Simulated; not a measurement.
# G0W0 on several functionals: GeSe (Pnma)

How much of the starting functional survives in the G0W0 gap of GeSe (Pnma)?

Calculated with an electronic-structure code; G0W0 on several functionals, plane waves, PAW.

Report form: the programs' logs are mostly left out.

The database entry behind the starting cell differs from later determinations by our own check (about 0.3 % short), so it need not match the best structure at ambient conditions.

In doubt: masses and optical values from hybrid runs of this build are listed as unsure (steps 5, 6, 7), which bears on the screening that GW takes from such a start.

### Step 1. Starting point

It takes space group Pnma (No. 62, orthorhombic). Conventional cell: a = 10.790 Å, b = 3.820 Å, c = 4.380 Å, α = 90.00°, β = 90.00°, γ = 90.00°. Ge has 3 Se at 2.54 to 2.58 Å nearest. Nearest to Se lie 3 Ge at 2.54 to 2.58 Å. Farther neighbours and most contacts between anions are not listed.

Structure file:

```cif
data_structure
_symmetry_space_group_name_H-M 'P 1'
_symmetry_Int_Tables_number 1
_cell_length_a 10.7900
_cell_length_b 3.8200
_cell_length_c 4.3800
_cell_angle_alpha 90.000
_cell_angle_beta 90.000
_cell_angle_gamma 90.000
_cell_volume 180.53
loop_
_atom_site_label
_atom_site_type_symbol
_atom_site_fract_x
_atom_site_fract_y
_atom_site_fract_z
_atom_site_occupancy
Ge1 Ge 0.12100 0.75000 0.89400 1
Ge2 Ge 0.62100 0.75000 0.60600 1
Ge3 Ge 0.37900 0.25000 0.39400 1
Ge4 Ge 0.87900 0.25000 0.10600 1
Se5 Se 0.85200 0.75000 0.49700 1
Se6 Se 0.35200 0.75000 0.00300 1
Se7 Se 0.64800 0.25000 0.99700 1
Se8 Se 0.14800 0.25000 0.50300 1
```

The cell and positions come from the Crystallography Open Database and are kept as given unless a step says otherwise. The default PAW set here is soft_2. Its files were made with PBE.

### Step 2. G0W0 on PBEsol

Now the one-shot GW correction: screening in the RPA, then the self-energy of the levels asked for.

This step: G0W0 on PBEsol, plane waves, PAW.

The input, input.yaml:

```yaml
crystal:
  lattice:
    - [10.79, 0.0, 0.0]
    - [0.0, 3.82, 0.0]
    - [0.0, 0.0, 4.38]
  atoms:
    - { symbol: Ge, position: [0.121, 0.75, 0.894] }
    - { symbol: Ge, position: [0.621, 0.75, 0.606] }
    - { symbol: Ge, position: [0.379, 0.25, 0.394] }
    - { symbol: Ge, position: [0.879, 0.25, 0.106] }
    - { symbol: Se, position: [0.852, 0.75, 0.497] }
    - { symbol: Se, position: [0.352, 0.75, 0.003] }
    - { symbol: Se, position: [0.648, 0.25, 0.997] }
    - { symbol: Se, position: [0.148, 0.25, 0.503] }
kpoints:
  mp_grid: { grid: [2, 4, 4] }
hamiltonian:
  xc: pbesol
scf:
  occupations: { method: fixed }
gw:
  n_empty_bands: 409
  ecut_chi: 100
  qp_bands: [v2, c2]
  qp_kpoints: band_edges
  screening: { model: contour_deformation }
```

Started as:

```bash
dft run input.yaml --threads 3 --pin off --max-ram 64512MiB --backend cuda --events-out ev --progress --plain --runs-dir out --devices 1 --max-vram 24GiB  # rebuilt from the run's record
```

Wall time 26 s (1 × NVIDIA H100 80GB HBM3 (shared by 3 runs) with 3 threads of AMD EPYC 7R13 (Zen 3), shared host); peak memory 2.2 GiB.

Numbers from this step:

```yaml
bands_summed: 469
rpa_eps_infinity_on_this_mesh_eigenvalues: 13.57, 14.56, 23.26
plane_waves_in_the_screening_matrix: 397
q_points_in_the_mesh: 32
g0w0_gap_on_the_mesh: 1.063 eV
k_of_the_valence_top: 0, 0, 0
k_of_the_conduction_bottom: 0, 0, 0
starting_gap_on_the_mesh: 0.6815 eV
z_at_the_valence_top: 0.7537
z_at_the_conduction_bottom: 0.7712
least_direct_g0w0_gap_on_the_computed_points: 1.063 eV
```

The gap on the mesh goes from 0.68 eV to 1.06 eV, a correction of +0.38 eV. Between the two edge states, bare exchange in place of the xc potential would open the gap by 4.86 eV, and correlation takes back 4.48 eV.

### Step 3. G0W0 on LDA

One-shot GW remembers its start. Another functional's orbitals and levels show by how much.

This step: G0W0 on LDA, plane waves, PAW.

input.yaml, as its differences from that of step 2:

```diff
@@ -17,3 +17,3 @@
 hamiltonian:
-  xc: pbesol
+  xc: lda
 scf:
```

Wall time 34 s (1 × NVIDIA H100 80GB HBM3 (shared by 3 runs) with 3 threads); peak memory 2.2 GiB; 49 s of CPU time.

This step gave:

| Item | Value |
| --- | --- |
| bands summed | 469 |
| RPA ε∞ on this mesh (eigenvalues) | 13.52, 14.54, 23.12 |
| plane waves in the screening matrix | 397 |
| q-points in the mesh | 32 |
| G0W0 gap on the mesh | 1.062 eV |
| k of the valence top | 0, 0, 0 |
| k of the conduction bottom | 0, 0, 0 |
| starting gap on the mesh | 0.6835 eV |
| Z at the valence top | 0.7528 |
| Z at the conduction bottom | 0.7706 |
| least direct G0W0 gap on the computed points | 1.062 eV |

Against the run with 2×4×4 mesh, 409 empty bands, screening to 100 eV on PBEsol, the gap moves by −0.001 eV.

### Step 4. G0W0 on PBE

This step: G0W0 on PBE, plane waves, PAW.

input.yaml, as its differences from that of step 3:

```diff
@@ -17,3 +17,3 @@
 hamiltonian:
-  xc: lda
+  xc: pbe
 scf:
```

Run time: 20 s. Hardware: 1 × NVIDIA H100 80GB HBM3 (shared by 3 runs) with 3 threads; peak memory 2.2 GiB.

Numbers from this step:

```
bands summed                                 : 469
RPA ε∞ on this mesh (eigenvalues)            : 13.16, 14.10, 21.60
plane waves in the screening matrix          : 397
G0W0 gap on the mesh                         : 1.075 eV
k of the valence top                         : 0, 0, 0
k of the conduction bottom                   : 0, 0, 0
starting gap on the mesh                     : 0.7349 eV
least direct G0W0 gap on the computed points : 1.075 eV
```

Against the run with 2×4×4 mesh, 409 empty bands, screening to 100 eV on LDA, the gap moves by +0.013 eV, while the start moved by +0.05 eV.

### Step 5. G0W0 on HSE06

This step: G0W0 on HSE06, plane waves, PAW.

input.yaml, as its differences from that of step 4:

```diff
@@ -17,3 +17,3 @@
 hamiltonian:
-  xc: pbe
+  xc: hse06
 scf:
```

Elapsed: 1.7 min, on 1 × NVIDIA H100 80GB HBM3 (shared by 3 runs) with 3 threads; peak memory 2.9 GiB; 2.3 min of CPU time.

Numbers from this step:

```yaml
bands_summed: 469
rpa_eps_infinity_on_this_mesh_eigenvalues: 10.47, 11.07, 14.15
plane_waves_in_the_screening_matrix: 397
g0w0_gap_on_the_mesh: 1.268 eV
k_of_the_valence_top: 0, 0, 0
k_of_the_conduction_bottom: 0, 0, 0
starting_gap_on_the_mesh: 1.244 eV
least_direct_g0w0_gap_on_the_computed_points: 1.268 eV
```

Against the run with 2×4×4 mesh, 409 empty bands, screening to 100 eV on PBE, the gap moves by +0.19 eV, while the start moved by +0.51 eV.

### Step 6. G0W0 on PBE0

This step: G0W0 on PBE0, plane waves, PAW.

input.yaml, as its differences from that of step 5:

```diff
@@ -17,3 +17,3 @@
 hamiltonian:
-  xc: hse06
+  xc: pbe0
 scf:
```

The job ended after 87 s (1 × NVIDIA H100 80GB HBM3 (shared by 3 runs) with 3 threads; peak memory 2.9 GiB).

Numbers from this step:

```
bands summed                                 : 469
RPA ε∞ on this mesh (eigenvalues)            : 9.044, 9.512, 11.29
plane waves in the screening matrix          : 397
G0W0 gap on the mesh                         : 1.414 eV
k of the valence top                         : 0, 0, 0
k of the conduction bottom                   : 0, 0, 0
starting gap on the mesh                     : 1.897 eV
least direct G0W0 gap on the computed points : 1.414 eV
```

Against the run with 2×4×4 mesh, 409 empty bands, screening to 100 eV on HSE06, the gap moves by +0.15 eV, while the start moved by +0.65 eV.

### Step 7. G0W0 on Hartree-Fock

This step: G0W0 on Hartree-Fock, plane waves, PAW.

input.yaml, as its differences from that of step 6:

```diff
@@ -17,3 +17,3 @@
 hamiltonian:
-  xc: pbe0
+  xc: hf
 scf:
```

It took 2.1 min on 1 × NVIDIA H100 80GB HBM3 (shared by 3 runs) with 3 threads; peak memory 2.9 GiB.

Numbers from this step:

```yaml
bands_summed: 469
rpa_eps_infinity_on_this_mesh_eigenvalues: 4.264, 4.357, 4.485
plane_waves_in_the_screening_matrix: 397
g0w0_gap_on_the_mesh: 2.396 eV
k_of_the_valence_top: 0, 0, 0
k_of_the_conduction_bottom: 0, 0, 0
starting_gap_on_the_mesh: 6.163 eV
least_direct_g0w0_gap_on_the_computed_points: 2.396 eV
```

Against the run with 2×4×4 mesh, 409 empty bands, screening to 100 eV on PBE0, the gap moves by +0.98 eV, while the start moved by +4.27 eV.

### Step 8. Side by side

All on the 2×4×4 mesh with 409 empty bands and screening to 100 eV. Times are wall times on 1 × NVIDIA H100 80GB HBM3 (shared by 3 runs) with 3 threads of AMD EPYC 7R13 (Zen 3), shared host, good to a factor of about two.

```tsv
start	starting gap (eV)	shift (eV)	G0W0 gap (eV)	RPA ε∞ (harmonic mean)	Z (valence, conduction)	time
PBEsol	0.68	+0.38	1.06	16.18	0.75, 0.77	26 s
LDA	0.68	+0.38	1.06	16.13	0.75, 0.77	34 s
PBE	0.73	+0.34	1.08	15.53	0.75, 0.77	20 s
HSE06	1.24	+0.02	1.27	11.69	0.78, 0.80	1.7 min
PBE0	1.90	−0.48	1.41	9.86	0.80, 0.81	87 s
Hartree-Fock	6.16	−3.77	2.40	4.37	0.87, 0.88	2.1 min
```

The parts of the quasiparticle energy at the two band edges (eV; QP = start + Σx + Σc − Vxc):

```tsv
run	edge	start	Σx	Σc	Vxc	Z	QP
PBEsol	valence top	8.66	-16.42	1.04	-15.15	0.75	8.43
PBEsol	conduction bottom	9.34	-8.68	-3.43	-12.26	0.77	9.49
LDA	valence top	8.46	-16.50	1.00	-15.44	0.75	8.40
LDA	conduction bottom	9.15	-8.73	-3.48	-12.53	0.77	9.46
PBE	valence top	8.79	-16.49	1.09	-15.09	0.75	8.48
PBE	conduction bottom	9.53	-8.66	-3.41	-12.10	0.77	9.56
HSE06	valence top	8.46	-16.52	1.07	-15.40	0.78	8.40
HSE06	conduction bottom	9.70	-8.38	-3.40	-11.75	0.80	9.67
```

For a hybrid start, Vxc holds its share of exact exchange.

### Step 9. Results

```yaml
g0w0_pbesol: 1.06 eV (start 0.68 eV)
g0w0_lda: 1.06 eV (start 0.68 eV)
g0w0_pbe: 1.08 eV (start 0.73 eV)
g0w0_hse06: 1.27 eV (start 1.24 eV)
g0w0_pbe0: 1.41 eV (start 1.90 eV)
g0w0_hartree_fock: 2.40 eV (start 6.16 eV)
known_limits: not at the basis limit; no spin-orbit coupling; coarse k mesh
```

In words: The starting gaps span 5.48 eV and the G0W0 gaps 1.33 eV. Between PBEsol and Hartree-Fock, 1.33 eV of the 5.48 eV survives, 24 %. Hartree-Fock screens less than PBEsol (ε∞ 4.37 against 16.18). Of the 1.33 eV by which its G0W0 gap is higher, the correlation part gives +0.65 eV, and exchange with the one-particle terms, which follow the orbitals, +0.69 eV. On PBE0 and Hartree-Fock the correction is negative: that start lies above its own G0W0 value. The smallest correction, +0.02 eV, is on HSE06, the start nearest to reproducing itself. Bands and cutoff are finite, so the gap is not at the basis limit. The miss can reach some tenths of an eV and take either sign; the mesh is an error of its own. The 2×4×4 mesh is coarse for this cell (its supercell is 15 Å along the shortest edge). The RPA ε∞ on it, from the PBEsol start, is 13.57, 14.56 and 23.26; such meshes misread the long-range screening, most where the gap is narrow. The program warns that the mesh is coarse for exact exchange, which bears on the hybrid start's gap. The many-body steps are scalar-relativistic: spin-orbit coupling is not in them.

[Paths, hosts, dates, memory and timing lines, banners, echoed tables and standing remarks are left out of the program output.]

[Logs are printed without paths, hosts, clocks, repeated set-up lines and the standing remarks that a program may print on its own settings, such as how far it seeks lower states.]

[Runs of the session that timed out or met a known fault of the program may be left out.]

[Cells called generated may have been cut or substituted from an entry of the Crystallography Open Database or the Materials Project.]

[Hosts, paths, dates, database ids (printed as entryN), source tags and the programs' standing remarks are cut or masked in the printed files.]
